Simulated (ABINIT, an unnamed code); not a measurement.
# TiO2 (Anatase): one GW calculation in two programs, part 2 of 3

Aim: repeat a many-body step on TiO2 (Anatase) in a second program.

ABINIT 10.8.3 and the unnamed code; PBE and many-body steps on it, plane waves. Known limits of the many-body steps: not at the basis limit.

So far. Step 3 (Screening, 4×4×4 mesh, 106 bands, screening to 141.5 eV): Local fields lower ε∞ by 5 %. Step 4 (ABINIT, norm-conserving, Godby-Needs plasmon pole): The gap on the mesh goes from 2.19 eV to 3.71 eV, a correction of +1.53 eV.

### Step 6. ABINIT, norm-conserving, contour deformation

This step: G0W0 on PBE, plane waves, norm-conserving pseudopotentials.

File run.abi:

```
acell 3*1.0 Angstrom
rprim 
  -1.892100000000 1.892100000000 4.757300000000
  1.892100000000 -1.892100000000 4.757300000000
  1.892100000000 1.892100000000 -4.757300000000
ntypat 2
znucl 22 8
natom 6
typat 1 1 2 2 2 2
xred 
  0.000000000000 0.000000000000 0.000000000000
  0.750000000000 0.250000000000 0.500000000000
  0.208100000000 0.208100000000 0.000000000000
  0.958100000000 0.458100000000 0.500000000000
  0.541900000000 0.041900000000 0.500000000000
  0.791900000000 0.791900000000 0.000000000000
pp_dirpath "pseudos"
pseudos "Ti.upf, O.upf"
ecut 38
ngkpt 4 4 4
nshiftk 1
shiftk 0 0 0
kptopt 1
chksymbreak 0
istwfk *1
occopt 1
irdwfk 1
optdriver 4
nband 106
gwcalctyp 2
ecutsigx 38
symsigma 1
nkptgw 3
kptgw 
  0.5000000000 0.5000000000 0.0000000000
  0.0000000000 0.0000000000 0.0000000000
  -0.2500000000 -0.2500000000 0.2500000000
bdgw 
  23 26
  23 26
  23 26
ecuteps 5.2
irdscr 1
indata_prefix "in"
outdata_prefix "out"
tmpdata_prefix "tmp"
gwmem 00
```

Started as:

```sh
$ OMP_NUM_THREADS=1 mpirun -n 4 abinit run.abi > log
```

Numbers of over 12 decimals in the logs are rounded to 6 here.

Output:

```text
.Version 10.8.3 of ABINIT. v10.8.2 released Aug 2026.

 Symmetries : space group I4_1/a m d (#141); Bravais tI (body-center tetrag.)
[... echo of the input left out ...]
== DATASET  1 ==================================================================
-   mpi_nproc: 4, omp_nthreads: 1 (-1 if OMP is not activated)

--- !DatasetInfo
iteration_state: {dtset: 1, }
dimensions: {natom: 6, nkpt: 13, mband: 106, nsppol: 1, nspinor: 1, nspden: 1, mpw: 5174, }
cutoff_energies: {ecut:  38.0, pawecutdg:  -1.0, }
electrons: {nelect:   4.80000000E+01, charge:   0.00000000E+00, occopt:   1.00000000E+00, tsmear:   1.00000000E-02, }

 SIGMA: Calculation of the GW corrections

 Based on a program developped by R.W. Godby, V. Olevano, G. Onida, and L. Reining.
 Incorporated in ABINIT by V. Olevano, G.-M. Rignanese, and M. Torrent.
.Using double precision arithmetic ; gwpc =  8

[... cell and pseudopotentials left out ...]
--------------------------------------------------------------------------------

 ==== K-mesh for the wavefunctions ====
 Number of points in the irreducible wedge :    13
[... list of points left out ...]
 Together with 16 symmetry operations and time-reversal symmetry
 yields    64 points in the full Brillouin Zone.

 ==== Q-mesh for screening function ====
 Number of points in the irreducible wedge :    13
[... list of points left out ...]
 Together with 16 symmetry operations and time-reversal symmetry
 yields    64 points in the full Brillouin Zone.

 vcoul_init : cutoff-mode = AUXILIARY_FUNCTION
 q-points for optical limit:   1
     1)      0.000010    0.000020    0.000030
 setmesh: FFT mesh size selected  =    72x   72x   72
          total number of points  =       373248

 Number of electrons calculated from density =   48.0000; Expected =   48.0000
[...]
number of plane-waves for wavefunctions          5117
 number of bands                                   106
 number of q-points in IBZ                          13
 number of frequencies                              24
 number of real frequencies                         16
 number of imag frequencies                          8

 matrix elements of self-energy operator (all in [eV])

 Perturbative Calculation

--- !SelfEnergy_ee
iteration_state: {dtset: 1, }
kpoint     : [   0.500,    0.500,    0.000, ]
spin       : 1
KS_gap     :    3.429
QP_gap     :    5.091
Delta_QP_KS:    1.662
data: !SigmaeeData |
     Band     E0 <VxcDFT>   SigX SigC(E0)      Z dSigC/dE  Sig(E)    E-E0       E
       23   4.093 -20.082 -24.797   4.958   0.705  -0.419 -19.910   0.172   4.264
       23   0.000   0.000   0.000   0.000   0.000   0.000   0.000   0.000   0.000
       24   4.093 -20.082 -24.797   4.958   0.705  -0.419 -19.910   0.172   4.264
[...]
--- !SelfEnergy_ee
iteration_state: {dtset: 1, }
kpoint     : [   0.000,    0.000,    0.000, ]
spin       : 1
KS_gap     :    2.617
QP_gap     :    4.216
Delta_QP_KS:    1.599
data: !SigmaeeData |
     Band     E0 <VxcDFT>   SigX SigC(E0)      Z dSigC/dE  Sig(E)    E-E0       E
[...]
--- !SelfEnergy_ee
iteration_state: {dtset: 1, }
kpoint     : [  -0.250,   -0.250,    0.250, ]
spin       : 1
KS_gap     :    2.492
QP_gap     :    4.063
Delta_QP_KS:    1.571
data: !SigmaeeData |
     Band     E0 <VxcDFT>   SigX SigC(E0)      Z dSigC/dE  Sig(E)    E-E0       E
[...]
26   6.912 -20.310 -12.031  -5.719   0.709  -0.411 -18.496   1.814   8.726
       26   0.000   0.000   0.000   0.001   0.000   0.000   0.000   0.000   0.000

== END DATASET(S) ==============================================================
================================================================================

 -outvars: echo values of variables after computation  --------
           etotal      0.0000000000E+00
            nband         106
             nkpt          13
          spgroup         141
 [... the other variables as echoed above ...]

 Calculation completed.
```

Numbers from this step:

```yaml
g0w0_gap_on_the_points_computed: 3.730 eV
starting_gap_on_the_mesh: 2.189 eV
k_of_the_valence_top: 0.5, 0.5, 0
k_of_the_conduction_bottom: 0, 0, 0
z_at_the_valence_top: 0.705
z_at_the_conduction_bottom: 0.728
least_direct_g0w0_gap_on_the_computed_points: 4.063 eV
```

Against G0W0 in ABINIT (4×4×4 mesh, 106 bands, screening to 141.5 eV, Godby-Needs plasmon pole), the gap moves by +0.016 eV.

### Step 7. The unnamed code, norm-conserving, Godby-Needs plasmon pole

This step: unnamed code; G0W0 on PBE, plane waves, norm-conserving pseudopotentials.

G0W0 replaces the xc potential by the self-energy, built once from these orbitals. Only a window of levels is corrected, while the sums run over the empty bands that the input names.

File input.yaml:

```yaml
crystal:
  lattice:
    - [-1.8921, 1.8921, 4.7573]
    - [1.8921, -1.8921, 4.7573]
    - [1.8921, 1.8921, -4.7573]
  atoms:
    - { symbol: Ti, position: [0.0, 0.0, 0.0] }
    - { symbol: Ti, position: [0.75, 0.25, 0.5] }
    - { symbol: O, position: [0.2081, 0.2081, 0.0] }
    - { symbol: O, position: [0.9581, 0.4581, 0.5] }
    - { symbol: O, position: [0.5419, 0.0419, 0.5] }
    - { symbol: O, position: [0.7919, 0.7919, 0.0] }
kpoints:
  mp_grid: { grid: [4, 4, 4] }
hamiltonian:
  xc: pbe
  pseudopotentials: { kind: nc, accuracy: standard }
scf:
  occupations: { method: fixed }
gw:
  n_empty_bands: 82
  ecut_chi: 141.5
  qp_bands: [v2, c2]
  qp_kpoints: [[0.5, 0.5, 0.0], [0.0, 0.0, 0.0], [-0.25, -0.25, 0.25]]
  screening: { model: godby_needs }
  pair_densities: pseudo
  plasmon_pole_fit_frequency: 31.169
basis:
  ecutwfc: 1034.03
```

Started as:

```sh
$ dft run input.yaml --threads 4 --pin off --max-ram 14745MiB --backend cpu --events-out ev --progress --plain --runs-dir out
```

Output:

```text
Warning: basis.ecutwfc = 1034.03 eV is below the records' recommended 1142.878222 eV, and the density's cutoff is lower with it unless basis.ecutrho_ratio is high enough to keep the records' density cutoff: compare with a run at a higher cutoff
Engine: dft, aarch64-unknown-linux-gnu
Pseudopotentials: kind: nc
Pseudopotential: Ti, nc, valence charge 12, recommended cutoff 1142.878222 eV (normal), Ti.nc.paw (PseudoDojo's, or run here from an input of PseudoDojo's; its table is named by hamiltonian.pseudopotentials.accuracy)
Pseudopotential: O, nc, valence charge 6, recommended cutoff 1142.878222 eV (normal), O.nc.paw (PseudoDojo's, or run here from an input of PseudoDojo's; its table is named by hamiltonian.pseudopotentials.accuracy)
Functional definition: PBE
  parameter kappa = 0.804
  parameter beta = 0.066725
  exchange = pbe_x(kappa = kappa, mu = beta*pi^2/3)
  correlation = pbe_c(beta = beta)
Crystal: 6 atoms, lattice volume = 68.125 Å³
Basis set: ecut = 1034.03 eV, 5117 PW (Γ)
Bands: 30, of which v1, the nominal top of the filled ones, is band 24 counted from 1 (23 counted from 0)
Symmetry: 16 space group operations
Space group: I41/amd (ITA 141), of the structure as read, at distance tolerance 4.1e-5 Å
k-points: 13 of 64
Non-local potential: Ti, projectors of the file, l = 0: 2, l = 1: 2, l = 2: 2
Non-local potential: O, projectors of the file, l = 0: 2, l = 1: 2, l = 2: 1
Initial density: superposition of atomic densities (chi_scale 0.1, normalization cell, long waves kept (reshape's long-wave potential 0.00 eV rms))
Initial wavefunctions: pseudopotential atomic-orbital guess
Functional: x = pbe(κ = 0.804, μ = 0.219515), c = pbe(β = 0.066725)
SCF iter   1: F=—  HF=-5040.814237 eV  |F-HF|=—  |Δ(HF+E_count)|=         —  Δρ=6.97e-2  dr2=3.25e0  ethr=3.10e-3  ⟨swp⟩=4.4  Hψ=1381  notcnv=0  defer=31
preconditioner: auto → none  [insulator: Δε(μ)=2.499 eV  Ē_g=9.896 eV  n_scr=14 (ndim 8)  ℏωp=25.4 eV  f_vac=0.000  ε∞_Penn≈7.6]
SCF iter   2: F=—  HF=-5040.343155 eV  |F-HF|=—  |Δ(HF+E_count)|=   4.71e-1  Δρ=6.54e-2  dr2=2.26e0  ethr=3.10e-3  ⟨swp⟩=2.0  Hψ=747  notcnv=0  defer=31
SCF iter   3: F=—  HF=-5040.122258 eV  |F-HF|=—  |Δ(HF+E_count)|=   2.21e-1  Δρ=3.23e-2  dr2=7.62e-1  ethr=3.10e-3  ⟨swp⟩=3.1  Hψ=698  notcnv=0  defer=45
SCF iter   4: F=—  HF=-5040.025560 eV  |F-HF|=—  |Δ(HF+E_count)|=   9.67e-2  Δρ=1.59e-2  dr2=1.80e-1  ethr=1.59e-3  ⟨swp⟩=1.8  Hψ=514  notcnv=0  defer=39
SCF iter   5: F=—  HF=-5040.003407 eV  |F-HF|=—  |Δ(HF+E_count)|=   2.22e-2  Δρ=2.87e-3  dr2=5.17e-3  ethr=3.75e-4  ⟨swp⟩=2.0  Hψ=541  notcnv=0  defer=48
SCF iter   6: F=—  HF=-5040.004603 eV  |F-HF|=—  |Δ(HF+E_count)|=   1.20e-3  Δρ=6.95e-4  dr2=2.41e-4  ethr=1.08e-5  ⟨swp⟩=2.5  Hψ=721  notcnv=0  defer=52
SCF iter   7: F=—  HF=-5040.004578 eV  |F-HF|=—  |Δ(HF+E_count)|=   2.58e-5  Δρ=2.87e-4  dr2=5.12e-5  ethr=5.02e-7  ⟨swp⟩=2.4  Hψ=712  notcnv=0  defer=49
SCF iter   8: F=—  HF=-5040.004570 eV  |F-HF|=—  |Δ(HF+E_count)|=   7.04e-6  Δρ=1.82e-4  dr2=2.14e-5  ethr=1.07e-7  ⟨swp⟩=1.1  Hψ=385  notcnv=0  defer=23
SCF iter   9: F=—  HF=-5040.004566 eV  |F-HF|=—  |Δ(HF+E_count)|=   4.33e-6  Δρ=4.85e-5  dr2=1.57e-6  ethr=4.46e-8  ⟨swp⟩=2.2  Hψ=502  notcnv=0  defer=23
SCF iter  10: F=-5040.004566 eV  HF=-5040.004566 eV  |F-HF|=6.15e-10  |Δ(HF+E_count)|=   1.57e-7  Δρ=1.85e-6  dr2=1.23e-9  ethr=2.08e-10  ⟨swp⟩=9.1  Hψ=1782  notcnv=0
SCF 1 converged in 10 iterations: F = -5040.004566 eV  dr2 = 1.23e-9
NSCF: frozen V_eff on 13 k-points
G₀W₀ screening: q 1/13
[... further progress lines ...]
NSCF: frozen V_eff on 1 k-points
NSCF: frozen V_eff on 1 k-points
SCF converged after 10 iterations
Free energy (F): -5040.004566 eV
Harris-Foulkes:  -5040.004566 eV  (|F-HF|=6.15e-10)
Internal energy: -5040.004566 eV  (E = F + TS)
E sigma→0 (E₀):  -5040.004566 eV
Fermi energy:    7.298958 eV
--- Per-component energies (eV) ---
  E_band       = -454.696962
  E_kinetic    = 2453.231177
  E_local      = -4383.399341  (includes V_loc(G=0)·N_el)
  E_nonlocal   = -229.797525
  E_hartree    = 1372.194618
  E_xc         = -930.037943
  E_vxc        = -1039.121300  (∫ρ·V_xc dr)
  E_ewald      = -3322.195552
  E_smearing   = -0.000000  (= −TS)
  E_closure    = -0.000000  (closes the sum)
  Σ components = -5040.004566   (vs F -5040.004566, Δ=0.00e0)
--- Band table (eV; the first three rows and the last of 13) ---
  k-point 0: bands = [... 20 lower, 6.5688, 6.5688, 6.8702, 6.8702, 9.4847, 10.2305, 11.3616, 11.3616, ... 2 higher]
  k-point 1: bands = [... 20 lower, 5.5015, 6.3822, 6.7324, 7.0930, 10.3586, 10.5061, 10.8840, 11.1118, ... 2 higher]
  k-point 2: bands = [... 20 lower, 5.2799, 5.2799, 7.2990, 7.2990, 10.7254, 10.7254, 11.1936, 11.1936, ... 2 higher]
  k-point 12: bands = [... 20 lower, 6.0734, 6.0734, 7.2104, 7.2104, 9.8446, 9.8446, 11.1542, 11.1542, ... 2 higher]
--- G₀W₀: ω_p = 31.1690 eV, 64 q-points, 82 empty bands' worth ---
  eigenvalues of the whole cell's RPA ε∞ on this k-mesh (on a slab, of 1 + 4πα/V) = 5.9561, 6.6980, 6.6980; static W/v taken at q = 0 is 0.153385
  GN-PPA: 1663702/4344675 pairs with Re ω̃² < 0 across q-mesh
    ik  band        ε_KS         Σx   Σc(E_QP)       V_xc       Z   E_QP_lin       E_QP  E_QP is
     0    23      6.8702   -24.5845     5.1089   -19.5495  0.7604     6.9441     6.9441  root
     0    24      6.8702   -24.5845     5.1089   -19.5495  0.7604     6.9441     6.9441  root
     0    25      9.4847   -11.8096    -5.8378   -19.3414  0.7851    11.1961    11.1786  root
     0    26     10.2305   -12.0932    -6.5142   -20.5070  0.7759    12.1461    12.1302  root
     2    23      7.2990   -24.9616     5.0331   -20.0812  0.7621     7.4515     7.4517  root
     2    24      7.2990   -24.9616     5.0331   -20.0812  0.7621     7.4515     7.4517  root
     2    25     10.7254   -12.4613    -6.5939   -21.0078  0.7737    12.7049    12.6780  root
     2    26     10.7254   -12.4613    -6.5939   -21.0078  0.7737    12.7049    12.6780  root
     8    23      7.0989   -25.1089     4.9670   -20.2795  0.7644     7.2364     7.2366  root
     8    24      7.0989   -25.1089     4.9670   -20.2795  0.7644     7.2364     7.2366  root
     8    25      9.5877   -11.8382    -5.9304   -19.4896  0.7839    11.3265    11.3087  root
     8    26     10.1145   -12.0377    -6.4116   -20.3110  0.7775    11.9975    11.9761  root
```

Elapsed: 26 s, on 4 threads; peak memory 0.79 GiB.

Reading the cycles: dr2 is the Hartree energy of the density residual (eV), the measure of convergence; HF is the Harris–Foulkes estimate of the energy, which meets the free energy F at convergence.

Numbers from this step:

```yaml
g0w0_gap_on_the_points_computed: 3.727 eV
starting_gap_on_the_mesh: 2.186 eV
z_at_the_valence_top: 0.7621
z_at_the_conduction_bottom: 0.7851
k_of_the_valence_top: 0, 0, -0.5
k_of_the_conduction_bottom: 0, 0, 0
gap_by_the_linearised_equation: 3.745 eV
```

Against G0W0 in ABINIT (4×4×4 mesh, 106 bands, screening to 141.5 eV, Godby-Needs plasmon pole), the gap moves by +0.013 eV.

[end of part 2 of 3]

[Paths, hosts, dates, memory and timing lines, banners, echoed tables and standing remarks are left out of the program output.]

[Logs are printed without paths, hosts, clocks, repeated set-up lines and the standing remarks that a program may print on its own settings, such as how far it seeks lower states.]

[Runs of the session that timed out or met a known fault of the program may be left out.]

[Hosts, paths, dates, database ids (printed as entryN), source tags and the programs' standing remarks are cut or masked in the printed files.]

[G0W0 gaps are taken among the corrected bands and points alone; a level outside them can change the order at an edge.]

[Where the unnamed code stands beside ABINIT at settings called matched, ABINIT's density can come from a denser mesh and the files from another edition; pairs whose starting gaps differed by over 0.03 eV were left out, so agreement reads better than it is.]
